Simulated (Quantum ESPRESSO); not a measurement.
# Angle-resolved view of monolayer H-MoSe2, part 6 of 11

Aim: the bands that angle-resolved photoemission would see on monolayer H-MoSe2, and the vacuum level.

From the literature, measured:
- Band energy, valence band maximum at K minus that at Gamma: 0.44 eV (micro-ARPES; exfoliated monolayer, graphene cap, graphite support; 110 K; Monolayer on graphite with graphene cap; analyzer energy resolution about 50 meV). “Determination of band offsets, hybridization, and exciton binding in 2D semiconductor heterostructures”, 2017, pmc:5298850.
- Spin–orbit splitting, valence band splitting at K: 180 meV (ARPES (earlier work); monolayer MoSe2; rounded literature value quoted for comparison). Quoted in “Electronic Structure, Surface Doping, and Optical Response in Epitaxial WSe2 Thin Films”, 2016, arxiv:1603.06308.
- Spin–orbit splitting, A-B splitting at K, earlier experiment: 180 meV (angle-resolved photoemission and absorption; quoted from earlier work; literature value quoted for comparison, from another sample; combines photoemission and absorption). Quoted in “Anomalous valley polarization in monolayer MoSe2”, 2015, arxiv:1503.08631.

Quantum ESPRESSO 7.5; DFT, PBE, plane waves, ultrasoft GBRV pseudopotentials, scalar-relativistic (the session's first sound run).

So far. Step 2 (The crystal that the slab is cut from: self-consistent …): At this level the gap is 0.88 eV on the k-mesh of the self-consistent run, which can miss the band edges.

## (8) Bands by layer

The bands are solved at chosen points on the fixed potential, and their plane-wave coefficients give each state's share by layer.

Contents of bands.in:

```
&control
  calculation = 'bands'
  prefix = 'pes'
  outdir = './tmp'
  pseudo_dir = './pp'
  verbosity = 'high'
/
&system
  ibrav = 0
  nat = 3
  ntyp = 2
  ecutwfc = 40.0
  ecutrho = 200.0
  occupations = 'smearing'
  nbnd = 21
  smearing = 'fd'
  degauss = 0.00147
/
&electrons
  conv_thr = 3e-09
  mixing_beta = 0.3
  electron_maxstep = 120
  mixing_mode = 'local-TF'
  diago_full_acc = .true.
/
ATOMIC_SPECIES
Se 78.9710 se_pbe_v1.uspp.F.UPF
Mo 95.9500 mo_pbe_v1.uspp.F.UPF
CELL_PARAMETERS angstrom
 3.287999720 0.000000000 0.000000000
 -1.643999860 2.847489960 0.000000000
 0.000000000 0.000000000 18.224997760
ATOMIC_POSITIONS crystal
Se 0.666666670 0.333333330 0.591757540
Mo 0.333333330 0.666666670 0.500000000
Se 0.666666670 0.333333330 0.408242460
K_POINTS crystal
48
 0.33333333 0.33333333 0.00000000 1
 0.31666667 0.31666667 0.00000000 1
 0.30000000 0.30000000 0.00000000 1
 0.28333333 0.28333333 0.00000000 1
 0.26666667 0.26666667 0.00000000 1
 0.25000000 0.25000000 0.00000000 1
 ! [... 40 more points ...]
 0.36666667 0.26666667 0.00000000 1
 0.35000000 0.30000000 0.00000000 1
```

Command:

```console
$ OMP_NUM_THREADS=1 mpirun -n 8 pw.x -nk 8 -in bands.in > bands.out
```

Log:

```text
[banner, memory and clock lines left out]
Program PWSCF v.7.5 starts

          URL

     Atomic positions and unit cell read from directory:
     ./tmp/pes.save/

     Message from routine setup:
     using ibrav=0 with symmetry is DISCOURAGED, use correct ibrav instead

     G-vector sticks info

     bravais-lattice index     =            0
     lattice parameter (alat)  =       6.2134  a.u.
     unit-cell volume          =    1151.4844 (a.u.)^3
     number of atoms/cell      =            3
     number of atomic types    =            2
     number of electrons       =        26.00
     number of Kohn-Sham states=           21
     kinetic-energy cutoff     =      40.0000  Ry
     charge density cutoff     =     200.0000  Ry
     Exchange-correlation= SLA  PW   PBE  PBE
                           (   1   4   3   4   0   0   0)

     celldm(1)=   6.213419  celldm(2)=   0.000000  celldm(3)=   0.000000
     celldm(4)=   0.000000  celldm(5)=   0.000000  celldm(6)=   0.000000

     crystal axes: (cart. coord. in units of alat)
               a(1) = (   1.000000   0.000000   0.000000 )
               a(2) = (  -0.500000   0.866025   0.000000 )
               a(3) = (   0.000000   0.000000   5.542883 )

     reciprocal axes: (cart. coord. in units 2 pi/alat)
               b(1) = (  1.000000  0.577351 -0.000000 )
               b(2) = (  0.000000  1.154701  0.000000 )
               b(3) = (  0.000000 -0.000000  0.180412 )

     PseudoPot. # 1 for Se read from file:
     ./pp/se_pbe_v1.uspp.F.UPF
     Pseudo is Ultrasoft + core correction, Zval =  6.0
     Generated by new atomic code, or converted to UPF format
     Using radial grid of  877 points,  6 beta functions with:
                l(1) =   0
                l(2) =   0
                l(3) =   1
                l(4) =   1
                l(5) =   2
                l(6) =   2
     Q(r) pseudized with  8 coefficients,  rinner =    1.300   1.300   1.300
                                                       1.300   1.300

     PseudoPot. # 2 for Mo read from file:
     ./pp/mo_pbe_v1.uspp.F.UPF
     Pseudo is Ultrasoft + core correction, Zval = 14.0
     Generated by new atomic code, or converted to UPF format
     Using radial grid of  889 points,  6 beta functions with:
                l(1) =   0
                l(2) =   0
                l(3) =   1
                l(4) =   1
                l(5) =   2
                l(6) =   2
     Q(r) pseudized with  6 coefficients,  rinner =    1.000   1.000   1.000
                                                       1.000   1.000

     atomic species   valence    mass     pseudopotential
     Se                6.00    78.97100     Se( 1.00)
     Mo               14.00    95.95000     Mo( 1.00)

     12 Sym. Ops. (no inversion) found

                                    s                        frac. trans.

      isym =  1     identity

 cryst.   s( 1) = (     1          0          0      )
                  (     0          1          0      )
                  (     0          0          1      )

 cart.    s( 1) = (  1.0000000 -0.0000000  0.0000000 )
                  (  0.0000000  1.0000000  0.0000000 )
                  (  0.0000000  0.0000000  1.0000000 )

      isym =  2     180 deg rotation - cart. axis [0,1,0]

 cryst.   s( 2) = (    -1          0          0      )
                  (     1          1          0      )
                  (     0          0         -1      )

 cart.    s( 2) = ( -1.0000000 -0.0000000  0.0000000 )
                  (  0.0000000  1.0000000  0.0000000 )
                  (  0.0000000  0.0000000 -1.0000000 )

      isym =  3     120 deg rotation - cryst. axis [0,0,1]

 cryst.   s( 3) = (     0          1          0      )
                  (    -1         -1          0      )
                  (     0          0          1      )

 cart.    s( 3) = ( -0.5000000 -0.8660258  0.0000000 )
                  (  0.8660250 -0.5000000  0.0000000 )
                  (  0.0000000  0.0000000  1.0000000 )

      isym =  4     120 deg rotation - cryst. axis [0,0,-1]

 cryst.   s( 4) = (    -1         -1          0      )
                  (     1          0          0      )
                  (     0          0          1      )

 cart.    s( 4) = ( -0.5000000  0.8660258  0.0000000 )
                  ( -0.8660250 -0.5000000  0.0000000 )
                  (  0.0000000  0.0000000  1.0000000 )

      isym =  5     180 deg rotation - cryst. axis [1,-1,0]

 cryst.   s( 5) = (     0         -1          0      )
[...]
cart.    s( 5) = (  0.5000000 -0.8660258  0.0000000 )
[...]
isym =  6     180 deg rotation - cryst. axis [2,1,0]

 cryst.   s( 6) = (     1          1          0      )
[...]
cart.    s( 6) = (  0.5000000  0.8660258  0.0000000 )
[...]
isym =  7     inv. 180 deg rotation - cart. axis [0,0,1]

 cryst.   s( 7) = (     1          0          0      )
[...]
cart.    s( 7) = (  1.0000000 -0.0000000  0.0000000 )
[...]
isym =  8     inv. 180 deg rotation - cart. axis [1,0,0]

 cryst.   s( 8) = (    -1          0          0      )
[...]
cart.    s( 8) = ( -1.0000000 -0.0000000  0.0000000 )
[...]
isym =  9     inv.  60 deg rotation - cryst. axis [0,0,1]

 cryst.   s( 9) = (    -1         -1          0      )
[...]
cart.    s( 9) = ( -0.5000000  0.8660258  0.0000000 )
[...]
isym = 10     inv.  60 deg rotation - cryst. axis [0,0,-1]

 cryst.   s(10) = (     0          1          0      )
[...]
cart.    s(10) = ( -0.5000000 -0.8660258  0.0000000 )
[...]
isym = 11     inv. 180 deg rotation - cryst. axis [0,1,0]

 cryst.   s(11) = (     1          1          0      )
                  (     0         -1          0      )
                  (     0          0          1      )

 cart.    s(11) = (  0.5000000  0.8660258  0.0000000 )
                  (  0.8660250 -0.5000000  0.0000000 )
                  (  0.0000000  0.0000000  1.0000000 )

      isym = 12     inv. 180 deg rotation - cryst. axis [1,1,0]

 cryst.   s(12) = (     0         -1          0      )
                  (    -1          0          0      )
                  (     0          0          1      )

 cart.    s(12) = (  0.5000000 -0.8660258  0.0000000 )
                  ( -0.8660250 -0.5000000  0.0000000 )
                  (  0.0000000  0.0000000  1.0000000 )

   Cartesian axes

     site n.     atom                  positions (alat units)
         1        Se     tau(   1) = (   0.5000000   0.2886750   3.2800428  )
[...]
k(    6) = (   0.2500000   0.4330129   0.0000000), wk =   0.0416667
        k(    7) = (   0.2333333   0.4041454   0.0000000), wk =   0.0416667
        k(    8) = (   0.2166667   0.3752779   0.0000000), wk =   0.0416667
        k(    9) = (   0.2000000   0.3464103   0.0000000), wk =   0.0416667
        k(   10) = (   0.1833333   0.3175428   0.0000000), wk =   0.0416667
        k(   11) = (   0.1666667   0.2886753   0.0000000), wk =   0.0416667
        k(   12) = (   0.1500000   0.2598077   0.0000000), wk =   0.0416667
        k(   13) = (   0.1333333   0.2309402   0.0000000), wk =   0.0416667
        k(   14) = (   0.1166667   0.2020727   0.0000000), wk =   0.0416667
        k(   15) = (   0.1000000   0.1732052   0.0000000), wk =   0.0416667
        k(   16) = (   0.0833333   0.1443376   0.0000000), wk =   0.0416667
[...]
cryst. coord.
[...]
k(   41) = (   0.4666667   0.0666667   0.0000000), wk =   0.0416667
        k(   42) = (   0.4500000   0.1000000   0.0000000), wk =   0.0416667
        k(   43) = (   0.4333333   0.1333333   0.0000000), wk =   0.0416667
        k(   44) = (   0.4166667   0.1666667   0.0000000), wk =   0.0416667
        k(   45) = (   0.4000000   0.2000000   0.0000000), wk =   0.0416667
        k(   46) = (   0.3833333   0.2333333   0.0000000), wk =   0.0416667
        k(   47) = (   0.3666667   0.2666667   0.0000000), wk =   0.0416667
        k(   48) = (   0.3500000   0.3000000   0.0000000), wk =   0.0416667

     Dense  grid:    54731 G-vectors     FFT dimensions: (  27,  27, 160)

     Smooth grid:    39415 G-vectors     FFT dimensions: (  25,  25, 144)

     Dynamical RAM for                 wfc:       1.58 MB

     Dynamical RAM for     wfc (w. buffer):       1.58 MB

     Dynamical RAM for           str. fact:       1.67 MB

     Dynamical RAM for           local pot:       0.00 MB

     Dynamical RAM for          nlocal pot:       4.05 MB

     Dynamical RAM for                qrad:       2.27 MB

     Dynamical RAM for          rho,v,vnew:       5.18 MB

     Dynamical RAM for           G-vectors:       3.43 MB

     Dynamical RAM for          h,s,v(r/c):       0.08 MB

     Dynamical RAM for          <psi|beta>:       0.02 MB

     Dynamical RAM for                 psi:       3.15 MB

     Dynamical RAM for                hpsi:       3.15 MB

     Dynamical RAM for                spsi:       3.15 MB

     Dynamical RAM for      wfcinit/wfcrot:       3.16 MB

     Dynamical RAM for           addusdens:      20.36 MB

     The potential is recalculated from file :
     ./tmp/pes.save/charge-density

     negative rho (up, down):  2.381E-03 0.000E+00
     Starting wfcs are   21 randomized atomic wfcs

     Band Structure Calculation
     Davidson diagonalization with overlap

     Computing kpt #:     1  of     6 on this pool

     Computing kpt #:     2  of     6 on this pool

     Computing kpt #:     3  of     6 on this pool

     Computing kpt #:     4  of     6 on this pool

     Computing kpt #:     5  of     6 on this pool

     Computing kpt #:     6  of     6 on this pool

     ethr =  1.15E-11,  avg # of iterations = 76.9

     End of band structure calculation

          k = 0.3333 0.5774 0.0000 (  4914 PWs)   bands (ev):

   -60.5940 -34.7862 -34.7551 -34.7146 -11.9757 -11.9008  -4.8660  -4.3512
    -3.7965  -3.1884  -2.7698  -1.9490   0.2184   1.7549   2.7721   3.3365
     4.6705   6.8241   7.0360   9.1327   9.8909

          k = 0.3167 0.5485 0.0000 (  4904 PWs)   bands (ev):

   -60.5941 -34.7903 -34.7496 -34.7148 -11.9860 -11.9070  -4.8511  -4.4282
    -3.7013  -3.1777  -2.7831  -1.9248   0.1937   1.7828   2.7848   3.3013
     4.6526   6.7445   7.1775   9.0617   9.7202

          k = 0.3000 0.5196 0.0000 (  4900 PWs)   bands (ev):

   -60.5944 -34.7970 -34.7383 -34.7156 -12.0193 -11.9265  -4.8028  -4.5604
    -3.5157  -3.1442  -2.8209  -1.8530   0.1229   1.8587   2.8150   3.1960
     4.6036   6.7080   7.3997   8.8710   9.3329

          k = 0.2833 0.4907 0.0000 (  4882 PWs)   bands (ev):

   -60.5950 -34.8021 -34.7253 -34.7170 -12.0779 -11.9603  -4.7172  -4.6677
    -3.3609  -3.0495  -2.8718  -1.7437   0.0216   1.9581   2.8498   3.0345
     4.5339   6.7646   7.6332   8.6137   8.9098

          k = 0.2667 0.4619 0.0000 (  4906 PWs)   bands (ev):

   -60.5959 -34.8041 -34.7190 -34.7118 -12.1624 -12.0082  -4.7286  -4.5926
    -3.3056  -2.9220  -2.8533  -1.6105  -0.0906   2.0477   2.8462   2.8755
     4.4564   6.8977   7.8217   8.3237   8.5482

          k = 0.2500 0.4330 0.0000 (  4924 PWs)   bands (ev):

   -60.5970 -34.8024 -34.7216 -34.6982 -12.2717 -12.0691  -4.7387  -4.4293
    -3.3118  -2.9606  -2.6088  -1.4646  -0.1971   2.0902   2.6729   2.8796
     4.3832   7.0741   7.7887   8.0159   8.3797

          k = 0.2333 0.4041 0.0000 (  4918 PWs)   bands (ev):

   -60.5984 -34.7970 -34.7249 -34.6850 -12.4026 -12.1415  -4.7011  -4.2297
    -3.3503  -2.9800  -2.3547  -1.3151  -0.2881   2.0533   2.5593   2.8539
     4.3223   7.1797   7.6285   7.6993   8.2285

          k = 0.2167 0.3753 0.0000 (  4936 PWs)   bands (ev):

   -60.6001 -34.7878 -34.7287 -34.6722 -12.5508 -12.2229  -4.6241  -3.9984
    -3.4113  -2.9740  -2.1060  -1.1692  -0.3618   1.9567   2.5059   2.7980
     4.2736   6.9818   7.3816   7.7343   7.9815

          k = 0.2000 0.3464 0.0000 (  4936 PWs)   bands (ev):

[...]
4.2298   6.6708   7.0693   7.6213   8.0648

          k = 0.1833 0.3175 0.0000 (  4924 PWs)   bands (ev):

[...]
4.1800   6.3582   6.7680   7.3422   8.3332

          k = 0.1667 0.2887 0.0000 (  4922 PWs)   bands (ev):

[...]
4.1148   6.0630   6.4818   7.0720   8.5048

          k = 0.1500 0.2598 0.0000 (  4926 PWs)   bands (ev):

[...]
4.0292   5.7908   6.2141   6.8202   8.2910

          k = 0.1333 0.2309 0.0000 (  4916 PWs)   bands (ev):

[...]
3.9228   5.5436   5.9675   6.5887   8.0832

          k = 0.1167 0.2021 0.0000 (  4913 PWs)   bands (ev):

[...]
3.7993   5.3225   5.7447   6.3779   7.8884

          k = 0.1000 0.1732 0.0000 (  4919 PWs)   bands (ev):

[...]
3.6654   5.1282   5.5478   6.1871   7.7115

          k = 0.0833 0.1443 0.0000 (  4923 PWs)   bands (ev):

[...]
3.5296   4.9603   5.3784   6.0146   7.5565

[...]
k = 0.4667 0.3464 0.0000 (  4924 PWs)   bands (ev):

[...]
4.0495   5.7678   7.8884   7.9860   8.3913

          k = 0.4500 0.3753 0.0000 (  4924 PWs)   bands (ev):

[...]
4.0022   5.8485   8.1360   8.2735   8.6094

          k = 0.4333 0.4041 0.0000 (  4938 PWs)   bands (ev):

[...]
4.1126   5.9502   8.4147   8.4172   9.0852

          k = 0.4167 0.4330 0.0000 (  4934 PWs)   bands (ev):

[...]
4.2467   6.0696   8.5301   8.6558   8.9553

          k = 0.4000 0.4619 0.0000 (  4922 PWs)   bands (ev):

   -60.5951 -34.8207 -34.7173 -34.7048 -12.0808 -11.9685  -4.9683  -4.7301
    -3.4971  -2.8110  -2.4602  -1.7672   0.0221   2.0260   2.9827   3.0896
     4.3810   6.2061   8.3960   8.6570   9.0279

          k = 0.3833 0.4907 0.0000 (  4896 PWs)   bands (ev):

   -60.5947 -34.8108 -34.7207 -34.7162 -12.0418 -11.9429  -4.7941  -4.7767
    -3.4946  -2.8150  -2.8080  -1.8205   0.0816   1.9365   2.9422   3.1099
     4.5005   6.3588   7.9564   8.7980   9.2815

          k = 0.3667 0.5196 0.0000 (  4892 PWs)   bands (ev):

   -60.5943 -34.8005 -34.7361 -34.7154 -12.0082 -11.9212  -4.8207  -4.6093
    -3.5557  -3.0613  -2.8008  -1.8792   0.1445   1.8487   2.8428   3.2232
     4.5933   6.5265   7.5505   8.9451   9.5375

          k = 0.3500 0.5485 0.0000 (  4888 PWs)   bands (ev):

   -60.5940 -34.7909 -34.7491 -34.7148 -11.9846 -11.9063  -4.8534  -4.4367
    -3.7027  -3.1686  -2.7802  -1.9284   0.1968   1.7812   2.7883   3.3052
     4.6513   6.7028   7.2148   9.0742   9.7699

     XML data file, pseudopotentials, collected wavefunctions

                                        0.00s GPU  (     442 calls)
```

Wall time 20 s (8 MPI ranks of Arm Neoverse V1, shared host); 2.6 min of CPU time.

A(k,E), total over k along the path and E. Zero: valence-band maximum.

Ten even steps from '_' (0.05 eV⁻¹) to '@' (3.95 eV⁻¹), each cell a mean:
```
____________..--==--------------====::______..::::..________
....____________::==============--..____________________....
::::::::::....____..::------::..______....::::::....::::::::
______......::::::......::::....::::::::::------====::..____
----::....____....--**@@@@@@**==::....::--::......::--------
----++++====----==**##==--==****++++==::....::::------==----
..::::--======++++--..______..--======++++++======----::....
::::......::::::..________________..........________....::::
____________________________________________________________
....____________________________________________________....
::::::::........::::----------::::..______....::::::::::::::
______..::--++++++======================++++++==--..________
______::------------====++======++****==--::....::::..______
::::::::::--::::==++++##%%##**======--------------====--::::
::....::::....----++++--::--++++::....::----::::::::----::::
==++**++----======::__________::==--............::::--++++==
======--==++++--..______________..--++==::::::::::::----====
--::..::--::::..__________________..::--==::............::--
====++==--::::::::..__________..::::::--::::------------====
::::....________..::::::::::::::..______::::::..::::----::::
____________________________________________..::::..________
____________________________________________________________
```
Columns: k along the path (Å⁻¹) from 0 to 3.01; rows upwards: E (eV) from -6.69 to 5.60.

A(k,E), top over k along the path and E. Zero: valence-band maximum.

Ten even steps from '0' (0.01 eV⁻¹) to '9' (1.31 eV⁻¹), each cell a mean:
```
000000023222222232100012210000
000000001233333320000000000000
111111100012221100011222101111
000011222111211122222222331000
111000001369996421112110012111
223222223564346644311000011222
001122344310001233332210000000
000011211000000001100000000000
000000000000000000000000000000
000000000000000000000000000000
001100011122222110000111111100
000012344332223332223333200000
000233221222222334432111221000
222212112234443222222222244222
211221122331112311122221112222
455432333100000132100111123454
343334420000000002432211122233
311132100000000000133211111113
344422111000000011122233333343
111100000111111100001221223321
000000000000000000000012210000
000000000000000000000000000000
```
Columns: k along the path (Å⁻¹) from 0 to 3.01; rows upwards: E (eV) from -6.69 to 5.60.

A(k,E), middle over k along the path and E. Zero: valence-band maximum.

Ten even steps from '0' (0.02 eV⁻¹) to '9' (1.53 eV⁻¹), each cell a mean:
```
000000000000000000000012210000
110000000000000000000000000011
333321100000000000011222112333
111111222100100012222233442111
543111001245654321123211124455
457875444553224555422245566544
234665565310000244578888875432
542123321000000001111111111345
100000000000000000000000000001
321000000000000000000000001123
344421112233333221000111234443
001234543334543334555544211000
000111233345555555543111110000
121112225679997654322222222221
110121133564446621122222211111
223323334310001243101111222232
333334431000000013432223333333
210122210000000001122211111112
223322233100000123321111111222
111000001233333310001110111111
000000000000110000000011100000
000000000000000000000000000000
```
Columns: k along the path (Å⁻¹) from 0 to 3.01; rows upwards: E (eV) from -6.69 to 5.60.

Peaks of A(k,E) at the labelled points: for each region the eleven nearest the zero at most, each over 6 % of that point's highest, and the highest may be left out; weight and spread sum the levels within three half widths or 0.3 eV, so near peaks share levels. Peaks of the spectral function, the first 40 of 86 rows:

| point | weight on | E (eV) | A (1/eV) | weight near the peak | rms spread of levels (eV) |
| --- | --- | --- | --- | --- | --- |
| K | total | -5.07 | 1.91 | 2 | 0.257 |
| K | total | -4.57 | 2.074 | 3 | 0.437 |
| K | total | -4.01 | 2.07 | 2 | 0.277 |
| K | total | -3.39 | 2.166 | 2 | 0.209 |
| K | total | -3.01 | 2.097 | 2 | 0.209 |
| K | total | -2.17 | 1.785 | 1 | 0 |
| K | total | 0.01 | 1.673 | 1 | 0 |
| K | total | 1.53 | 1.727 | 1 | 0 |
| K | total | 2.57 | 1.872 | 2 | 0.282 |
| K | total | 3.11 | 1.856 | 2 | 0.282 |
| K | total | 4.45 | 1.685 | 1 | 0 |
| K | top | -5.07 | 0.53 | 0.604 | 0.256 |
| K | top | -4.57 | 0.672 | 0.908 | 0.424 |
| K | top | -4.01 | 0.628 | 0.64 | 0.277 |
| K | top | -3.39 | 0.595 | 0.654 | 0.203 |
| K | top | -2.99 | 0.782 | 0.654 | 0.203 |
| K | top | -2.17 | 0.506 | 0.279 | 0 |
| K | top | 0.01 | 0.192 | 0.11 | 0 |
| K | top | 1.55 | 0.12 | 0.056 | 0 |
| K | top | 2.55 | 0.482 | 0.424 | 0.267 |
| K | top | 3.11 | 0.294 | 0.424 | 0.267 |
| K | top | 4.45 | 0.282 | 0.165 | 0 |
| K | middle | -5.07 | 0.493 | 0.41 | 0.243 |
| K | middle | -4.57 | 0.349 | 0.645 | 0.473 |
| K | middle | -4.01 | 0.498 | 0.373 | 0.268 |
| K | middle | -3.41 | 0.786 | 0.493 | 0.129 |
| K | middle | -2.17 | 0.552 | 0.317 | 0 |
| K | middle | 0.01 | 1.208 | 0.735 | 0 |
| K | middle | 1.53 | 1.261 | 0.751 | 0 |
| K | middle | 2.57 | 0.813 | 1.014 | 0.276 |
| K | middle | 3.11 | 1.093 | 1.014 | 0.276 |
| K | middle | 4.45 | 0.825 | 0.489 | 0 |
| Γ | total | -5.47 | 1.622 | 1 | 0 |
| Γ | total | -2.07 | 4.236 | 3 | 0.091 |
| Γ | total | -1.11 | 3.517 | 2 | 0 |
| Γ | total | -0.35 | 1.886 | 1 | 0 |
| Γ | total | 3.07 | 4.84 | 4 | 0.117 |
| Γ | total | 4.31 | 2.103 | 2 | 0.231 |
| Γ | total | 4.77 | 2.202 | 3 | 0.382 |
| Γ | total | 5.23 | 2.023 | 2 | 0.238 |

(Part 6 of 11 ends here.)

[Logs are printed without paths, hosts, clocks, repeated set-up lines and the standing remarks that a program may print on its own settings, such as how far it seeks lower states.]

[Hosts, paths, dates, database ids (printed as entryN), source tags and the programs' standing remarks are cut or masked in the printed files.]

[Maps of the electrostatic potential energy from the unnamed code leave out the sawtooth potential of an applied field or a dipole correction, so their vacuum need not be flat; work functions include it.]
